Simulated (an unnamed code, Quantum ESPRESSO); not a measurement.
# Quantum ESPRESSO and the unnamed code on the carriers of LaN

How far can the band-edge numbers of LaN be trusted? Compute them twice, with different programs.

Calculated with Quantum ESPRESSO 7.5 and the unnamed code; DFT LDA, scalar-relativistic, plane waves, GBRV ultrasoft pseudopotentials, in the first sound run; inputs show where later runs differ.

## Step 1: Starting point

Symmetry: P4/nmm, No. 129, tetragonal system. The conventional cell has a = 4.359 Å, b = 4.359 Å, c = 3.550 Å, α = 90.00°, β = 90.00°, γ = 90.00°. Nearest to La lie 4 N at 2.40 Å. Nearest to N lie 4 La at 2.40 Å. Farther neighbours and most contacts between anions are not listed.

## Step 2: Ground state, Quantum ESPRESSO

The self-consistent density of the unstrained cell, on which its band runs build.

Input file scf.in:

```
&control
   calculation = 'scf'
   prefix = 'x'
   outdir = './tmp'
   pseudo_dir = './pseudo'
   tprnfor = .true.
   tstress = .true.
/
&system
   ibrav = 0
   nat = 4
   ntyp = 2
   ecutwfc = 45.0
   ecutrho = 270.0
   occupations = 'fixed'
   nbnd = 18
/
&electrons
   conv_thr = 1.0d-12
   mixing_beta = 0.7
   electron_maxstep = 100
/
ATOMIC_SPECIES
 La    138.9055  La.upf
 N      14.0070  N.upf
CELL_PARAMETERS angstrom
     4.359285143    0.000000000    0.000000000
     0.000000000    4.359285143    0.000000000
     0.000000000    0.000000000    3.550002378
ATOMIC_POSITIONS crystal
 La     0.500000000   0.000000000   0.284665399
 La     0.000000000   0.500000000   0.715334601
 N      0.500000000   0.500000000   0.000000000
 N      0.000000000   0.000000000   0.000000000
K_POINTS automatic
 6 6 6 0 0 0
```

Run with:

```
OMP_NUM_THREADS=1 mpirun -n 4 pw.x -nk 4 -in scf.in > scf.out
```

Log:

```text
Program PWSCF v.7.5

     This program is part of the open-source Quantum ESPRESSO suite
     for quantum simulation of materials; please cite
         "P. Giannozzi et al., J. Phys.:Condens. Matter 21 395502 (2009);
         "P. Giannozzi et al., J. Phys.:Condens. Matter 29 465901 (2017);
         "P. Giannozzi et al., J. Chem. Phys. 152 154105 (2020);
     in publications or presentations arising from this work. More details at

     Message from routine setup:
     using ibrav=0 with symmetry is DISCOURAGED, use correct ibrav instead

     G-vector sticks info
     --------------------
     sticks:   dense  smooth     PW     G-vecs:    dense   smooth      PW
     Sum        1465     973    293                34155    18601    3131

     Using Slab Decomposition

     bravais-lattice index     =            0
     lattice parameter (alat)  =       8.2379  a.u.
     unit-cell volume          =     455.2561 (a.u.)^3
     number of atoms/cell      =            4
     number of atomic types    =            2
     number of electrons       =        32.00
     number of Kohn-Sham states=           18
     kinetic-energy cutoff     =      45.0000  Ry
     charge density cutoff     =     270.0000  Ry
     scf convergence threshold =      1.0E-12
     mixing beta               =       0.7000
     number of iterations used =            8  plain     mixing
     Exchange-correlation= SLA  PZ   NOGX NOGC
                           (   1   1   0   0   0   0   0)

     celldm(1)=   8.237855  celldm(2)=   0.000000  celldm(3)=   0.000000
     celldm(4)=   0.000000  celldm(5)=   0.000000  celldm(6)=   0.000000

     crystal axes: (cart. coord. in units of alat)
               a(1) = (   1.000000   0.000000   0.000000 )
               a(2) = (   0.000000   1.000000   0.000000 )
               a(3) = (   0.000000   0.000000   0.814354 )

     reciprocal axes: (cart. coord. in units 2 pi/alat)
               b(1) = (  1.000000  0.000000  0.000000 )
               b(2) = (  0.000000  1.000000  0.000000 )
               b(3) = (  0.000000  0.000000  1.227967 )

     PseudoPot. # 1 for La read from file:
     ./pseudo/La.upf
     Pseudo is Ultrasoft + core correction, Zval = 11.0
     Using radial grid of  995 points,  8 beta functions with:
                l(1) =   0
                l(2) =   0
                l(3) =   1
                l(4) =   1
                l(5) =   2
                l(6) =   2
                l(7) =   3
                l(8) =   3
     Q(r) pseudized with  8 coefficients,  rinner =    1.700   1.700   1.700
                                                       1.700   1.700   1.700
                                                       1.700

     PseudoPot. # 2 for N  read from file:
     ./pseudo/N.upf
     Pseudo is Ultrasoft + core correction, Zval =  5.0
     Using radial grid of  729 points,  4 beta functions with:
                l(1) =   0
                l(2) =   0
                l(3) =   1
                l(4) =   1
     Q(r) pseudized with  8 coefficients,  rinner =    0.900   0.900   0.900

     atomic species   valence    mass     pseudopotential
     La               11.00   138.90550     La( 1.00)
     N                 5.00    14.00700     N ( 1.00)

     16 Sym. Ops., with inversion, found ( 8 have fractional translation)

   Cartesian axes

     site n.     atom                  positions (alat units)
         1        La     tau(   1) = (   0.5000000   0.0000000   0.2318185  )
         2        La     tau(   2) = (   0.0000000   0.5000000   0.5825358  )
         3        N      tau(   3) = (   0.5000000   0.5000000   0.0000000  )
         4        N      tau(   4) = (   0.0000000   0.0000000   0.0000000  )

     number of k points=    40
                       cart. coord. in units 2pi/alat
        k(    1) = (   0.0000000   0.0000000   0.0000000), wk =   0.0092593
        k(    2) = (   0.0000000   0.0000000   0.2046611), wk =   0.0185185
        k(    3) = (   0.0000000   0.0000000   0.4093223), wk =   0.0185185
        k(    4) = (   0.0000000   0.0000000  -0.6139834), wk =   0.0092593
        k(    5) = (   0.0000000   0.1666667   0.0000000), wk =   0.0370370
        k(    6) = (   0.0000000   0.1666667   0.2046611), wk =   0.0740741
        k(    7) = (   0.0000000   0.1666667   0.4093223), wk =   0.0740741
        k(    8) = (   0.0000000   0.1666667  -0.6139834), wk =   0.0370370
        k(    9) = (   0.0000000   0.3333333   0.0000000), wk =   0.0370370
        k(   10) = (   0.0000000   0.3333333   0.2046611), wk =   0.0740741
        k(   11) = (   0.0000000   0.3333333   0.4093223), wk =   0.0740741
        k(   12) = (   0.0000000   0.3333333  -0.6139834), wk =   0.0370370
        k(   13) = (   0.0000000  -0.5000000   0.0000000), wk =   0.0185185
        k(   14) = (   0.0000000  -0.5000000   0.2046611), wk =   0.0370370
        k(   15) = (   0.0000000  -0.5000000   0.4093223), wk =   0.0370370
        k(   16) = (   0.0000000  -0.5000000  -0.6139834), wk =   0.0185185
[...]
k(   33) = (   0.3333333  -0.5000000   0.0000000), wk =   0.0370370
        k(   34) = (   0.3333333  -0.5000000   0.2046611), wk =   0.0740741
        k(   35) = (   0.3333333  -0.5000000   0.4093223), wk =   0.0740741
        k(   36) = (   0.3333333  -0.5000000  -0.6139834), wk =   0.0370370
        k(   37) = (  -0.5000000  -0.5000000   0.0000000), wk =   0.0092593
        k(   38) = (  -0.5000000  -0.5000000   0.2046611), wk =   0.0185185
        k(   39) = (  -0.5000000  -0.5000000   0.4093223), wk =   0.0185185
        k(   40) = (  -0.5000000  -0.5000000  -0.6139834), wk =   0.0092593

     Dense  grid:    34155 G-vectors     FFT dimensions: (  48,  48,  36)

     Smooth grid:    18601 G-vectors     FFT dimensions: (  36,  36,  30)

     Check: negative core charge=   -0.000002

     Initial potential from superposition of free atoms

     starting charge      31.9427, renormalised to      32.0000

     negative rho (up, down):  1.635E-01 0.000E+00
     Starting wfcs are   48 randomized atomic wfcs

     per-process dynamical memory:    41.5 Mb

     Self-consistent Calculation

     iteration #  1     ecut=    45.00 Ry     beta= 0.70
     Davidson diagonalization with overlap
     ethr =  1.00E-02,  avg # of iterations =  2.0

     negative rho (up, down):  1.541E-01 0.000E+00

     total energy              =    -244.07230559 Ry
     estimated scf accuracy    <       1.79223607 Ry

     iteration #  2     ecut=    45.00 Ry     beta= 0.70
     Davidson diagonalization with overlap
     ethr =  5.60E-03,  avg # of iterations =  5.2

     negative rho (up, down):  7.559E-02 0.000E+00

[...]
total energy              =    -245.11500411 Ry
     estimated scf accuracy    <          4.5E-10 Ry

     iteration # 16     ecut=    45.00 Ry     beta= 0.70
     Davidson diagonalization with overlap
     ethr =  1.42E-12,  avg # of iterations =  4.3

     negative rho (up, down):  1.027E-01 0.000E+00

     total energy              =    -245.11500411 Ry
     estimated scf accuracy    <          1.8E-11 Ry

     iteration # 17     ecut=    45.00 Ry     beta= 0.70
     Davidson diagonalization with overlap
     ethr =  1.00E-13,  avg # of iterations =  5.5

     negative rho (up, down):  1.027E-01 0.000E+00

     total energy              =    -245.11500411 Ry
     estimated scf accuracy    <          8.1E-11 Ry

     iteration # 18     ecut=    45.00 Ry     beta= 0.70
     Davidson diagonalization with overlap
     ethr =  1.00E-13,  avg # of iterations =  4.0

     negative rho (up, down):  1.027E-01 0.000E+00

     End of self-consistent calculation

          k = 0.0000 0.0000 0.0000 (  2303 PWs)   bands (ev):

   -18.1688 -17.5877  -2.5529  -2.5529  -2.0334  -0.9432  -0.9432  -0.7334
     1.0012   1.9224  10.1705  12.0533  12.0533  12.1285  13.0498  13.0498
    14.4836  15.5999

          k = 0.0000 0.0000 0.2047 (  2350 PWs)   bands (ev):

   -18.1034 -17.5913  -2.4249  -2.4249  -2.3847  -1.1736  -1.0077  -1.0077
     1.0795   2.2456  10.3940  11.3488  11.6233  11.6233  12.7897  12.7897
    14.6806  15.7533

          k = 0.0000 0.0000 0.4093 (  2322 PWs)   bands (ev):

   -17.9449 -17.6241  -2.9868  -2.0891  -2.0891  -1.9073  -1.2179  -1.2179
     1.2465   2.7473  10.2397  10.3599  11.0520  11.0520  12.1115  12.1115
    15.2033  16.3669

          k = 0.0000 0.0000-0.6140 (  2318 PWs)   bands (ev):

   -17.8211 -17.6841  -3.2505  -2.2337  -1.7717  -1.7717  -1.4735  -1.4735
     1.3361   2.9649   9.7859  10.1812  10.8712  10.8712  11.7255  11.7255
    15.6646  16.3269

          k = 0.0000 0.1667 0.0000 (  2319 PWs)   bands (ev):

   -18.1273 -17.6233  -2.7223  -2.4569  -2.0680  -1.2804  -1.0650  -0.7973
     1.4396   2.4023  10.3471  11.8007  11.9151  12.0886  12.7952  12.8737
    14.9075  15.6740

          k = 0.0000 0.1667 0.2047 (  2313 PWs)   bands (ev):

   -18.0658 -17.6216  -2.7442  -2.3373  -2.2566  -1.5284  -1.1101  -0.9437
     1.4910   2.5579  10.5218  11.0261  11.5650  11.8933  12.5514  12.6918
    15.1115  15.8641

          k = 0.0000 0.1667 0.4093 (  2324 PWs)   bands (ev):

   -17.9188 -17.6404  -3.1479  -2.3240  -2.0274  -1.8766  -1.2709  -1.1793
     1.6146   2.7858  10.1223  10.3298  10.9161  11.5752  11.8248  12.4193
    15.6130  16.4503

          k = 0.0000 0.1667-0.6140 (  2308 PWs)   bands (ev):

   -17.8065 -17.6875  -3.3866  -2.5294  -1.7416  -1.6138  -1.4822  -1.4691
     1.6850   2.8732   9.8803   9.9440  10.7094  11.4165  11.5404  12.1763
    15.9844  16.6002

          k = 0.0000 0.3333 0.0000 (  2314 PWs)   bands (ev):

[...]
15.4187  15.5975

          k = 0.0000 0.3333 0.2047 (  2320 PWs)   bands (ev):

[...]
15.6499  15.8686

          k = 0.0000 0.3333 0.4093 (  2312 PWs)   bands (ev):

[...]
16.3836  16.5110

          k = 0.0000 0.3333-0.6140 (  2316 PWs)   bands (ev):

[...]
16.5666  16.6139

          k = 0.0000-0.5000 0.0000 (  2310 PWs)   bands (ev):

[...]
15.4254  15.4254

          k = 0.0000-0.5000 0.2047 (  2300 PWs)   bands (ev):

[...]
15.7389  15.7389

          k = 0.0000-0.5000 0.4093 (  2328 PWs)   bands (ev):

[...]
16.5805  16.5805

          k = 0.0000-0.5000-0.6140 (  2356 PWs)   bands (ev):

[...]
16.7319  16.7319

          k = 0.1667 0.1667 0.0000 (  2317 PWs)   bands (ev):

[...]
k = 0.1667 0.1667 0.2047 (  2322 PWs)   bands (ev):

[...]
k = 0.1667 0.1667 0.4093 (  2314 PWs)   bands (ev):

[...]
k = 0.1667 0.1667-0.6140 (  2316 PWs)   bands (ev):

[...]
k = 0.1667 0.3333 0.0000 (  2317 PWs)   bands (ev):

[...]
k = 0.1667 0.3333 0.2047 (  2316 PWs)   bands (ev):

[...]
k = 0.1667 0.3333 0.4093 (  2317 PWs)   bands (ev):

[...]
k = 0.1667 0.3333-0.6140 (  2320 PWs)   bands (ev):

[...]
k = 0.1667-0.5000 0.0000 (  2308 PWs)   bands (ev):

[...]
k = 0.1667-0.5000 0.2047 (  2306 PWs)   bands (ev):

[...]
k = 0.1667-0.5000 0.4093 (  2328 PWs)   bands (ev):

[...]
k = 0.1667-0.5000-0.6140 (  2344 PWs)   bands (ev):

[...]
k = 0.3333 0.3333 0.0000 (  2316 PWs)   bands (ev):

[...]
k = 0.3333 0.3333 0.2047 (  2321 PWs)   bands (ev):

[...]
k = 0.3333 0.3333 0.4093 (  2330 PWs)   bands (ev):

[...]
k = 0.3333 0.3333-0.6140 (  2320 PWs)   bands (ev):

[...]
k = 0.3333-0.5000 0.0000 (  2328 PWs)   bands (ev):

[...]
15.3078  15.3078

          k = 0.3333-0.5000 0.2047 (  2318 PWs)   bands (ev):

[...]
15.7216  15.7216

          k = 0.3333-0.5000 0.4093 (  2328 PWs)   bands (ev):

[...]
16.1930  16.1931

          k = 0.3333-0.5000-0.6140 (  2324 PWs)   bands (ev):

[...]
16.2693  16.2696

          k =-0.5000-0.5000 0.0000 (  2320 PWs)   bands (ev):

   -17.8399 -17.8399  -3.9929  -3.9929  -1.1514  -1.1514  -0.7792  -0.7792
     3.7523   3.7523   9.9866   9.9866  11.7660  11.7660  12.5434  12.5434
    15.1746  15.1746

          k =-0.5000-0.5000 0.2047 (  2304 PWs)   bands (ev):

   -17.8077 -17.8077  -3.8093  -3.8093  -1.5088  -1.5088  -0.9974  -0.9974
     3.7265   3.7265  10.4737  10.4737  11.8268  11.8268  12.3603  12.3603
    15.6794  15.6794

          k =-0.5000-0.5000 0.4093 (  2352 PWs)   bands (ev):

   -17.7422 -17.7422  -3.3020  -3.3020  -2.1476  -2.1476  -1.5865  -1.5865
     3.6943   3.6943  11.3177  11.3177  11.9539  11.9539  12.1512  12.1512
    16.2841  16.4433

          k =-0.5000-0.5000-0.6140 (  2328 PWs)   bands (ev):

   -17.7088 -17.7088  -2.7898  -2.7898  -2.4379  -2.4379  -2.1449  -2.1449
     3.6872   3.6872  11.6978  11.6978  12.0206  12.0206  12.0973  12.0973
    16.2827  16.2830

     highest occupied, lowest unoccupied level (ev):    13.3071   14.4836

!    total energy              =    -245.11500411 Ry
     estimated scf accuracy    <          6.2E-13 Ry

     The total energy is the sum of the following terms:
     one-electron contribution =       7.41847199 Ry
     hartree contribution      =      17.91512797 Ry
     xc contribution           =    -108.88922454 Ry
     ewald contribution        =    -161.55937953 Ry

     convergence has been achieved in  18 iterations

     negative rho (up, down):  1.027E-01 0.000E+00

     Forces acting on atoms (cartesian axes, Ry/au):

     atom    1 type  1   force =     0.00000000    0.00000000    0.00001186
     atom    2 type  1   force =     0.00000000    0.00000000   -0.00001186
     atom    3 type  2   force =     0.00000000    0.00000000    0.00000000
     atom    4 type  2   force =     0.00000000    0.00000000    0.00000000

     Total force =     0.000017     Total SCF correction =     0.000001

     Computing stress (Cartesian axis) and pressure

     negative rho (up, down):  1.027E-01 0.000E+00
          total   stress  (Ry/bohr**3)                   (kbar)     P=        0.45
   0.00000284   0.00000000   0.00000000            0.42        0.00        0.00
   0.00000000   0.00000284   0.00000000            0.00        0.42        0.00
   0.00000000   0.00000000   0.00000354            0.00        0.00        0.52

     Writing all to output data dir ./tmp/x.save/ :
     XML data file, charge density, pseudopotentials, collected wavefunctions

   JOB DONE.
```

Elapsed: 17 s, on 4 MPI ranks of Intel Xeon Platinum 8488C (Sapphire Rapids), shared host; peak memory 0.16 GiB; 67 s of CPU time.

A gap read on the k-mesh alone can miss the band edges.

Numbers from this step:

```yaml
free_energy: -3334.9595 eV
energy_per_atom: -833.7399 eV
volume_per_atom: 16.87 Å³
pressure: 0.04533 GPa
gap_on_the_ground_state_mesh: 1.176 eV
```

At this level the gap is 1.18 eV on the k-mesh of the self-consistent run, which can miss the band edges.

(Continued in part 2 of 5.)

[Launcher and loader lines and one remark on files are left out of these logs.]

[Logs are printed without paths, hosts, clocks, repeated set-up lines and the standing remarks that a program may print on its own settings, such as how far it seeks lower states.]

[Hosts, paths, dates, database ids (printed as entryN), source tags and the programs' standing remarks are cut or masked in the printed files.]
